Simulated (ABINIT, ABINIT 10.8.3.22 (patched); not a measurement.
## BP (P6_3mc): changed settings of a GW run in ABINIT

A base run on BP (P6_3mc), then changed inputs.

Program: ABINIT 10.8.3.22 (patched build). Level of theory: LDA and many-body steps on it, plane waves. Results are calculated unless marked as measured.

Report form: the programs' logs are mostly left out.

**1. The structure**

Symmetry: P6_3mc, No. 186, hexagonal system. The conventional cell has a = 3.188 Å, b = 3.188 Å, c = 5.290 Å, α = 90.00°, β = 90.00°, γ = 120.00°. B has 4 P at 1.96 to 1.98 Å nearest. Nearest to P lie 4 B at 1.96 to 1.98 Å. Farther neighbours are not listed.

As a file:

```cif
data_structure
_symmetry_space_group_name_H-M 'P6_3mc'
_symmetry_Int_Tables_number 186
_cell_length_a 3.1883
_cell_length_b 3.1883
_cell_length_c 5.2901
_cell_angle_alpha 90.000
_cell_angle_beta 90.000
_cell_angle_gamma 120.000
_cell_volume 46.57
loop_
_atom_site_label
_atom_site_type_symbol
_atom_site_symmetry_multiplicity
_atom_site_Wyckoff_symbol
_atom_site_fract_x
_atom_site_fract_y
_atom_site_fract_z
_atom_site_occupancy
B1 B 2 b 0.66667 0.33333 0.50041 1
P1 P 2 b 0.66667 0.33333 0.87459 1
```

The cell and positions are those that the Materials Project relaxed with its own functionals (PBE, PBE+U or r2SCAN), kept fixed. This is not the form that BP usually takes at ambient conditions.

**2. Screening, 3×3×2 mesh, 57 bands, screening to 122.5 eV**

This step: ABINIT 10.8.3.22 (patched build); RPA screening on LDA, plane waves, norm-conserving pseudopotentials.

The RPA dielectric matrix is built and inverted for each q.

Contents of run.abi:

```
acell 3*1.0 Angstrom
rprim 
  3.188315636131 0.000000000018 0.000000000000
  -1.594157818081 2.761162336164 0.000000000000
  0.000000000000 0.000000000000 5.290073530000
ntypat 2
znucl 5 15
natom 4
typat 1 1 2 2
xred 
  0.666666666667 0.333333333333 0.500407340000
  0.333333333333 0.666666666667 0.000407340000
  0.666666666667 0.333333333333 0.874592660000
  0.333333333333 0.666666666667 0.374592660000
pp_dirpath "pseudos"
pseudos "B.upf, P.upf"
ecut 34
ngkpt 3 3 2
nshiftk 1
shiftk 0 0 0
kptopt 1
chksymbreak 0
istwfk *1
occopt 1
irdwfk 1
optdriver 3
nband 57
ecuteps 4.5
inclvkb 2
awtr 1
symchi 1
indata_prefix "in"
outdata_prefix "out"
tmpdata_prefix "tmp"
```

The run is started by

```sh
$ abinit run.abi > log
```

Run time: 7.9 s. Hardware: 1 MPI rank of Arm Neoverse V2, shared host; peak memory 0.15 GiB.

Numbers from this step:

| Property | Result |
| --- | --- |
| ε∞ with local fields, on this mesh, along the program's q direction | 12.93 |
| the same without local fields | 14.28 |
| plasma frequency | 21.77 eV |
| plane waves in the screening matrix | 135 |

Local fields lower ε∞ by 9 %. On a Γ-centred mesh this coarse the value itself is usually too large, while a short band sum pulls it down.

**3. Base**

The self-energy is evaluated for the states that the input lists, and the levels follow from it, in one-shot runs by the linearised quasiparticle equation.

This step: G0W0 on LDA, plane waves, norm-conserving pseudopotentials.

run.abi, as its differences from that of step 2:

```diff
@@ -25,8 +25,17 @@
 irdwfk 1
-optdriver 3
+optdriver 4
 nband 57
+gwcalctyp 0
+ecutsigx 34
+symsigma 1
+nkptgw 2
+kptgw 
+  0.0000000000 0.0000000000 0.0000000000
+  0.3333333333 0.3333333333 0.0000000000
+bdgw 
+  7 10
+  6 11
 ecuteps 4.5
-inclvkb 2
-awtr 1
-symchi 1
+irdscr 1
+ppmodel 1
 indata_prefix "in"
```

The run is started by

```sh
$ abinit run.abi > log
```

Elapsed: 5 s, on 1 MPI rank; peak memory 0.15 GiB.

Numbers from this step:

* G0W0 gap on the points computed: 1.626 eV
* starting gap on the mesh: 0.9249 eV
* k of the valence top: 0, 0, 0
* k of the conduction bottom: 0.3333, 0.3333, 0
* Z at the valence top: 0.796
* Z at the conduction bottom: 0.818
* least direct G0W0 gap on the computed points: 3.545 eV

The gap on the mesh goes from 0.92 eV to 1.63 eV, a correction of +0.70 eV.

**4. Coulomb singularity**

run.abi, as its differences from that of step 3:

```diff
@@ -40,2 +40,3 @@
 ppmodel 1
+gw_icutcoul 3
 indata_prefix "in"
```

The run is started by

```sh
$ abinit run.abi > log
```

The job ended after 5 s (1 MPI rank; peak memory 0.15 GiB).

This step gave:

```
G0W0 gap on the points computed              : 1.615 eV
starting gap on the mesh                     : 0.9249 eV
k of the valence top                         : 0, 0, 0
k of the conduction bottom                   : 0.3333, 0.3333, 0
Z at the valence top                         : 0.8
Z at the conduction bottom                   : 0.821
least direct G0W0 gap on the computed points : 3.532 eV
```

Against G0W0 in ABINIT (3×3×2 mesh, 57 bands, screening to 122.5 eV, Godby-Needs plasmon pole), the gap moves by −0.011 eV.

**5. The runs together**

Times are wall times on 1 MPI rank of Arm Neoverse V2, shared host, good to a factor of about two. A run's time includes the screening step that it read.

```csv
run,mesh,bands,screening cutoff (eV),DFT gap (eV),gap on the mesh (eV),direct (eV),ε∞ used,time
base,3×3×2,57,122.5,0.925,1.626,3.545,12.93,13 s
Coulomb singularity,3×3×2,57,122.5,0.925,1.615,3.532,12.93,13 s
```

**6. Results**

| Item | Value |
| --- | --- |
| base | 1.626 eV |
| Coulomb singularity | 1.615 eV |
| known limits | not at the basis limit; coarse k mesh |

What this shows: Coulomb singularity: −0.011 eV against base (keys changed: gw_icutcoul). Bands and cutoff are finite, so the gap is not at the basis limit. The miss can reach some tenths of an eV and take either sign; the mesh is an error of its own. In the G0W0 runs levels were corrected at 2 k points alone, so a gap called «on the mesh» is the least over those, and an edge elsewhere would be missed. The 3×3×2 mesh is coarse for this cell, which bears on the long-range parts of exchange and screening.

[Paths, hosts, dates, memory and timing lines, banners, echoed tables and standing remarks are left out of the program output.]

[Logs are printed without paths, hosts, clocks, repeated set-up lines and the standing remarks that a program may print on its own settings, such as how far it seeks lower states.]

[Runs of the session that timed out or met a known fault of the program may be left out.]

[Hosts, paths, dates, database ids (printed as entryN), source tags and the programs' standing remarks are cut or masked in the printed files.]

[G0W0 gaps are taken among the corrected bands and points alone; a level outside them can change the order at an edge.]

[Where the unnamed code stands beside ABINIT at settings called matched, ABINIT's density can come from a denser mesh and the files from another edition; pairs whose starting gaps differed by over 0.03 eV were left out, so agreement reads better than it is.]
